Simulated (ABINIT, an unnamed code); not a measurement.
# W (Tungsten): phonons and their coupling to the electrons

How strong is the electron-phonon coupling in W (Tungsten)?

Program: ABINIT 10.8.3. Level of theory: DFT PBE, scalar-relativistic, plane waves, PseudoDojo norm-conserving pseudopotentials. Results are calculated unless marked as measured.

**1. The starting structure**

The structure is cubic, space group Im-3m (No. 229). Conventional cell: a = 3.165 Å, b = 3.165 Å, c = 3.165 Å, α = 90.00°, β = 90.00°, γ = 90.00°. Nearest to W lie 8 W at 2.74 Å.

**2. A first look**

A first run with smearing and empty bands tells whether the crystal has a gap, which decides between fixed occupations and smearing later on.

The input, probe.abi:

```
# ground state
tolvrs 1.0d-08
prtden 1
prtwf 1

# basis, mesh and filling
ecut 31.0
ngkpt 8 8 8
nshiftk 1
shiftk 0.0 0.0 0.0
istwfk *1
occopt 7
tsmear 0.005
nband 13
nstep 100
diemac 9.0
prtebands 0
prtgsr 0

# cell and atoms
acell 5.179176047 5.179176047 5.179176047
rprim 
    -0.5773502692 0.5773502692 0.5773502692
    0.5773502692 -0.5773502692 0.5773502692
    0.5773502692 0.5773502692 -0.5773502692
ntypat 1
znucl 74
natom 1
typat 1
xred 
    0.0 0.0 0.0
pp_dirpath "./pseudo"
pseudos "W.upf"
```

Command:

```bash
> OMP_NUM_THREADS=1 mpirun -n 4 abinit probe.abi > probe.log
```

Numbers of over 12 decimals in the logs are rounded to 6 here.

probe.abo, the main output file:

```text
[banners, grids, parts of the stress and lines that vanish by symmetry left out]
- input  file    -> probe.abi
- output file    -> probe.abo
- root for input  files -> probei
[...]
Symmetries : space group Im -3 m (#229); Bravais cI (body-center cubic)
[...]
mpw =         935          nfft =       19683          nkpt =          29
[...]
== DATASET  1 ==================================================================
[...]
cutoff_energies: {ecut:  31.0, pawecutdg:  -1.0, }
[...]
ETOT  1  -75.830589658946    -7.583E+01 6.805E-01 2.028E+01
 ETOT  2  -75.852077801469    -2.149E-02 1.913E-02 2.593E+00
 ETOT  3  -75.852754601796    -6.768E-04 1.448E-03 1.071E-03
 ETOT  4  -75.852755028390    -4.266E-07 2.020E-03 1.082E-05
 ETOT  5  -75.852755031211    -2.821E-09 5.555E-04 1.166E-08
 ETOT  6  -75.852755031211    -6.111E-13 6.106E-04 1.001E-10
 At SCF step    6       vres2   =  1.00E-10 < tolvrs=  1.00E-08 =>converged.
[...]
sigma(1 1)= -2.02058265E-04  sigma(3 2)=  0.00000000E+00
  sigma(2 2)= -2.02058265E-04  sigma(3 1)=  0.00000000E+00
  sigma(3 3)= -2.02058265E-04  sigma(2 1)=  0.00000000E+00
[...]
convergence: {deltae: -6.111E-13, res2:  1.001E-10, residm:  6.106E-04, diffor: null, }
etotal    :  -7.58527550E+01
[...]
sigma(1 1)= -2.02058265E-04  sigma(3 2)=  0.00000000E+00
  sigma(2 2)= -2.02058265E-04  sigma(3 1)=  0.00000000E+00
  sigma(3 3)= -2.02058265E-04  sigma(2 1)=  0.00000000E+00
[...]
- sigma(1 1)= -5.94475938E+00  sigma(3 2)=  0.00000000E+00
- sigma(2 2)= -5.94475938E+00  sigma(3 1)=  0.00000000E+00
- sigma(3 3)= -5.94475938E+00  sigma(2 1)=  0.00000000E+00
[...]
fcart     -0.0000000000E+00 -0.0000000000E+00 -0.0000000000E+00
           strten     -2.0205826452E-04 -2.0205826452E-04 -2.0205826452E-04
================================================================================

[key lines of the parts left out:]
pressure_GPa:   5.9448E+00
```

Run time: 3.9 s. Hardware: 4 MPI ranks of Intel Xeon Platinum 8375C at 2.90GHz (Ice Lake), shared host.

This step gave:

* volume per atom: 15.85 Å³
* pressure: 5.945 GPa
* gap on the k-mesh: 0 eV

No gap opens on this mesh, so smearing is kept; the printed pressure holds the stress of the finite basis too.

**3. Relaxing the cell and atoms**

The harmonic expansion needs vanishing forces, and a free crystal bears no stress, so cell and atoms are brought to rest. Stress is more sensitive to the basis than forces are: the last 3 Ha under the cutoff are smoothed with ecutsm, and the cutoff is raised above that of the later runs.

The input, relax.abi:

```
# relaxation
ionmov 2
optcell 2
dilatmx 1.08
ntime 40
tolmxf 1.0d-05
tolvrs 1.0d-14
prtwf 0
prtden 0
chksymtnons 0

# basis, mesh and filling
ecut 39.0
ecutsm 3.0
ngkpt 12 12 12
nshiftk 1
shiftk 0.0 0.0 0.0
istwfk *1
occopt 7
tsmear 0.01
nband 13
nstep 100
diemac 1000000.0
prtebands 0
prtgsr 0

# cell and atoms
acell 5.179176047 5.179176047 5.179176047
rprim 
    -0.5773502692 0.5773502692 0.5773502692
    0.5773502692 -0.5773502692 0.5773502692
    0.5773502692 0.5773502692 -0.5773502692
ntypat 1
znucl 74
natom 1
typat 1
xred 
    0.0 0.0 0.0
pp_dirpath "./pseudo"
pseudos "W.upf"
```

Command:

```bash
> OMP_NUM_THREADS=1 mpirun -n 4 abinit relax.abi > relax.log
```

relax.abo, the main output file:

```text
[banners, grids, parts of the stress and lines that vanish by symmetry left out]
- input  file    -> relax.abi
- output file    -> relax.abo
- root for input  files -> relaxi
[...]
Symmetries : space group Im -3 m (#229); Bravais cI (body-center cubic)
[...]
mpw =        1589          nfft =       32768          nkpt =          72
[...]
== DATASET  1 ==================================================================
[...]
cutoff_energies: {ecut:  39.0, pawecutdg:  -1.0, }
[...]
ETOT  1  -75.825648583151    -7.583E+01 5.554E-01 3.503E+01
 ETOT  2  -75.852580455582    -2.693E-02 1.407E-02 3.828E+00
 ETOT  3  -75.853195276856    -6.148E-04 4.502E-03 1.514E-03
 ETOT  4  -75.853195603563    -3.267E-07 2.033E-03 1.967E-05
 ETOT  5  -75.853195606803    -3.240E-09 6.701E-04 9.113E-08
[...]
At SCF step    8       vres2   =  8.94E-16 < tolvrs=  1.00E-14 =>converged.
[...]
sigma(1 1)= -1.96869787E-04  sigma(3 2)=  0.00000000E+00
  sigma(2 2)= -1.96869787E-04  sigma(3 1)=  0.00000000E+00
  sigma(3 3)= -1.96869787E-04  sigma(2 1)=  0.00000000E+00
[...]
convergence: {deltae:  1.279E-13, res2:  8.944E-16, residm:  5.850E-04, diffor: null, }
etotal    :  -7.58531956E+01
[...]
ETOT  1  -75.852575099994    -7.585E+01 4.978E-04 5.147E+00
[...]
At SCF step    8       vres2   =  5.91E-17 < tolvrs=  1.00E-14 =>converged.
[...]
sigma(1 1)= -8.25331521E-06  sigma(3 2)=  0.00000000E+00
  sigma(2 2)= -8.25331521E-06  sigma(3 1)=  0.00000000E+00
  sigma(3 3)= -8.25331521E-06  sigma(2 1)=  0.00000000E+00
[...]
convergence: {deltae: -8.527E-14, res2:  5.910E-17, residm:  4.759E-05, diffor: null, }
etotal    :  -7.58533885E+01
[...]
ETOT  1  -75.853387168707    -7.585E+01 2.583E-05 1.031E-02
[...]
At SCF step    7       vres2   =  5.88E-17 < tolvrs=  1.00E-14 =>converged.
[...]
sigma(1 1)= -1.78448735E-07  sigma(3 2)=  0.00000000E+00
  sigma(2 2)= -1.78448735E-07  sigma(3 1)=  0.00000000E+00
  sigma(3 3)= -1.78448735E-07  sigma(2 1)=  0.00000000E+00
[...]
convergence: {deltae:  0.000E+00, res2:  5.877E-17, residm:  5.664E-07, diffor: null, }
etotal    :  -7.58533888E+01
[...]
ETOT  1  -75.853388822335    -7.585E+01 2.994E-07 5.043E-06
[...]
ETOT  4  -75.853388823145    -9.521E-13 8.399E-08 2.964E-12
 ETOT  5  -75.853388823145     7.390E-13 3.181E-07 3.406E-15
 At SCF step    5       vres2   =  3.41E-15 < tolvrs=  1.00E-14 =>converged.
[...]
sigma(1 1)= -1.92754333E-10  sigma(3 2)=  0.00000000E+00
  sigma(2 2)= -1.92754333E-10  sigma(3 1)=  0.00000000E+00
  sigma(3 3)= -1.92754340E-10  sigma(2 1)=  0.00000000E+00
[...]
convergence: {deltae:  7.390E-13, res2:  3.406E-15, residm:  3.181E-07, diffor: null, }
etotal    :  -7.58533888E+01
[...]
At Broyd/MD step   4, gradients are converged :
[...]
sigma(1 1)= -1.92754333E-10  sigma(3 2)=  0.00000000E+00
  sigma(2 2)= -1.92754333E-10  sigma(3 1)=  0.00000000E+00
  sigma(3 3)= -1.92754340E-10  sigma(2 1)=  0.00000000E+00
[...]
- sigma(1 1)= -5.67102828E-06  sigma(3 2)=  0.00000000E+00
- sigma(2 2)= -5.67102828E-06  sigma(3 1)=  0.00000000E+00
- sigma(3 3)= -5.67102848E-06  sigma(2 1)=  0.00000000E+00
[...]
fcart     -0.0000000000E+00 -0.0000000000E+00 -0.0000000000E+00
           strten     -1.9275433333E-10 -1.9275433333E-10 -1.9275434027E-10
================================================================================

[key lines of the parts left out:]
pressure_GPa:   5.6710E-06
Total energy (etotal) [Ha]= -7.58533888231447E+01
```

Run time: 29 s. Hardware: 4 MPI ranks.

Step by step:

```
step  energy less that of the first step (eV)  largest force (eV/Å)  volume (Å³)
   1                                   0.0000                0.0000        15.85
   2                                  -0.0052                0.0000        16.13
   3                                  -0.0053                0.0000        16.14
   4                                  -0.0053                0.0000        16.14
```

```
conventional cell, symmetrised  before  after  change
                         a (Å)   3.165  3.184  +0.6 %
                         b (Å)   3.165  3.184  +0.6 %
                         c (Å)   3.165  3.184  +0.6 %
              volume (Å³/atom)   15.85  16.14  +1.9 %
```

Final coordinates:

```cif
data_structure
_symmetry_space_group_name_H-M 'P 1'
_symmetry_Int_Tables_number 1
_cell_length_a 2.7576
_cell_length_b 2.7576
_cell_length_c 2.7576
_cell_angle_alpha 109.471
_cell_angle_beta 109.471
_cell_angle_gamma 109.471
_cell_volume 16.14
loop_
_atom_site_label
_atom_site_type_symbol
_atom_site_fract_x
_atom_site_fract_y
_atom_site_fract_z
_atom_site_occupancy
W1 W 0.00000 0.00000 0.00000 1
```

Read from the output:

```yaml
volume_per_atom: 16.14 Å³
pressure: 5.67e-6 GPa
```

The volume changes by +1.9 % in this run and stands +1.9 % from the first cell.

**4. Ground state**

First-order wavefunctions inherit every error of the ground state, hence the very tight tolvrs. Smearing stays on, as the first look found no gap above 0.3 eV.

The input, gs.abi:

```
# ground state
tolvrs 1.0d-16
prtden 1
prtwf 1

# basis, mesh and filling
ecut 31.0
ngkpt 12 12 12
nshiftk 1
shiftk 0.0 0.0 0.0
istwfk *1
occopt 7
tsmear 0.01
nband 13
nstep 100
diemac 1000000.0
prtebands 0
prtgsr 0

# cell and atoms
acell 5.211158293 5.211158293 5.211158293
rprim 
    -0.5773502692 0.5773502692 0.5773502692
    0.5773502692 -0.5773502692 0.5773502692
    0.5773502692 0.5773502692 -0.5773502692
ntypat 1
znucl 74
natom 1
typat 1
xred 
    0.0 0.0 0.0
pp_dirpath "./pseudo"
pseudos "W.upf"
```

Command:

```bash
> OMP_NUM_THREADS=1 mpirun -n 4 abinit gs.abi > gs.log
```

gs.abo, the main output file:

```text
[banners, grids, parts of the stress and lines that vanish by symmetry left out]
- input  file    -> gs.abi
- output file    -> gs.abo
- root for input  files -> gsi
[...]
Symmetries : space group Im -3 m (#229); Bravais cI (body-center cubic)
[...]
mpw =         935          nfft =       27000          nkpt =          72
[...]
== DATASET  1 ==================================================================
[...]
cutoff_energies: {ecut:  31.0, pawecutdg:  -1.0, }
[...]
ETOT  1  -75.827541193868    -7.583E+01 2.628E-01 2.994E+01
 ETOT  2  -75.852619082928    -2.508E-02 1.824E-01 3.345E+00
 ETOT  3  -75.853280824323    -6.617E-04 1.693E-02 1.317E-03
 ETOT  4  -75.853281270300    -4.460E-07 2.568E-03 1.746E-05
 ETOT  5  -75.853281273819    -3.520E-09 3.981E-04 8.908E-08
 ETOT  6  -75.853281273837    -1.737E-11 6.160E-04 2.338E-11
 ETOT  7  -75.853281273836     1.009E-12 2.596E-04 1.712E-13
 ETOT  8  -75.853281273836    -5.969E-13 2.368E-04 3.882E-15
 ETOT  9  -75.853281273836     5.116E-13 1.612E-04 6.194E-18
 At SCF step    9       vres2   =  6.19E-18 < tolvrs=  1.00E-16 =>converged.
[...]
sigma(1 1)=  7.70807329E-06  sigma(3 2)=  0.00000000E+00
  sigma(2 2)=  7.70807329E-06  sigma(3 1)=  0.00000000E+00
  sigma(3 3)=  7.70807329E-06  sigma(2 1)=  0.00000000E+00
[...]
convergence: {deltae:  5.116E-13, res2:  6.194E-18, residm:  1.612E-04, diffor: null, }
etotal    :  -7.58532813E+01
[...]
sigma(1 1)=  7.70807329E-06  sigma(3 2)=  0.00000000E+00
  sigma(2 2)=  7.70807329E-06  sigma(3 1)=  0.00000000E+00
  sigma(3 3)=  7.70807329E-06  sigma(2 1)=  0.00000000E+00
[...]
- sigma(1 1)=  2.26779346E-01  sigma(3 2)=  0.00000000E+00
- sigma(2 2)=  2.26779346E-01  sigma(3 1)=  0.00000000E+00
- sigma(3 3)=  2.26779346E-01  sigma(2 1)=  0.00000000E+00
[...]
fcart     -0.0000000000E+00 -0.0000000000E+00 -0.0000000000E+00
           strten      7.7080732902E-06  7.7080732902E-06  7.7080732902E-06
================================================================================

[key lines of the parts left out:]
pressure_GPa:  -2.2678E-01
```

Run time: 8.8 s. Hardware: 4 MPI ranks.

Numbers from this step:

```yaml
pressure: -0.2268 GPa
```

The cell stands at -0.23 GPa: the relaxation ran with a smoothed and higher cutoff, and the difference is a stress of the finite basis.

(Continued in part 2 of 7.)

[Host names and launcher messages were left out of these logs when they were recorded.]

[Logs are printed without paths, hosts, clocks, repeated set-up lines and the standing remarks that a program may print on its own settings, such as how far it seeks lower states.]

[Hosts, paths, dates, database ids (printed as entryN), source tags and the programs' standing remarks are cut or masked in the printed files.]
